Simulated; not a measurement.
System: GdOsC2, space group Amm2.

The structure is orthorhombic, space group Amm2 (No. 38). Conventional cell: a = 3.882 Å, b = 4.766 Å, c = 6.173 Å, α = 90.00°, β = 90.00°, γ = 90.00°. Gd has 8 C at 2.73 to 2.87 Å nearest. Nearest to Os lie 4 C at 2.00 to 2.11 Å. Nearest to C lie 1 C at 1.42 Å and 2 Os at 2.00 to 2.11 Å and 4 Gd at 2.73 to 2.87 Å. Relaxed from a cell built as: invented: GdFeC2 (Amm2) with Os for Fe. Farther neighbours are not listed.

```xyz
8
Lattice="7.7644 0.0000 0.0000 3.8822 2.3829 3.0864 3.8822 -2.3829 3.0864" Properties=species:S:1:pos:R:3 pbc="T T T"
Gd    7.7644    0.0000    6.1364
Gd   11.6466    0.0000    6.1364
Os    9.7055    0.0000    2.3616
Os    5.8233    0.0000    2.3616
C     9.7055   -0.7084    4.3466
C     5.8233   -0.7084    4.3466
C     9.7055    0.7084    4.3466
C     5.8233    0.7084    4.3466
```

Method: PBE with U = 6 eV on Gd f; plane-wave spin-polarised DFT, collinear, default PAW files, self-consistent single point. Settings: cutoff 420 eV, 5×10×10 k-mesh, Fermi-Dirac occupations, smearing width 0.15 eV, initial order antiferro q=(1/2,1/2,1/2) +-, supercell matrix ([2, 0, 0], [1, 1, 0], [1, 0, 1]), start orbitals atoms, starting moments 7 -7 0 0 0 0 0 0 μB. Functional: PBE with U = 6 eV on Gd f. The 4f shell is half filled, so it carries no orbital moment to first order.

Give the site moment at this level of theory.

By Hund's rule a half-filled 4f shell holds seven parallel spins, so Gd carries about 7 μB. Opposed moments of equal size cancel, so the cell has no net moment. Symmetry leaves 3 kinds of site among the 8 atoms, and equivalent atoms carry values of equal size. Of the site moment by atom, the largest in size is 7.00 μB, on Gd1.

Site moment by atom:

```
atom  site moment (μB)
 Gd1              7.00
 Gd2             -7.00
 Os3              0.00
 Os4              0.00
  C5              0.00
  C6              0.00
  C7              0.00
  C8              0.00
```

Measured cost: 46 s on 2 threads of Arm Neoverse V2, shared host (SCF, PBE+U, spin-polarised, GdOsC2, 8 atoms, k-mesh 5×10×10, cutoff 420 eV).

[Logs and program files are shortened in this print: banners, set-up blocks, solver, clock and traceback lines can be left out without a mark of their own.]

[Logs are printed without paths, hosts, clocks, repeated set-up lines and the standing remarks that a program may print on its own settings, such as how far it seeks lower states.]

[Hosts, paths, dates, database ids (printed as entryN), source tags and the programs' standing remarks are cut or masked in the printed files.]

[Where a cell is said to come from a database of computed structures, the database is the Materials Project.]
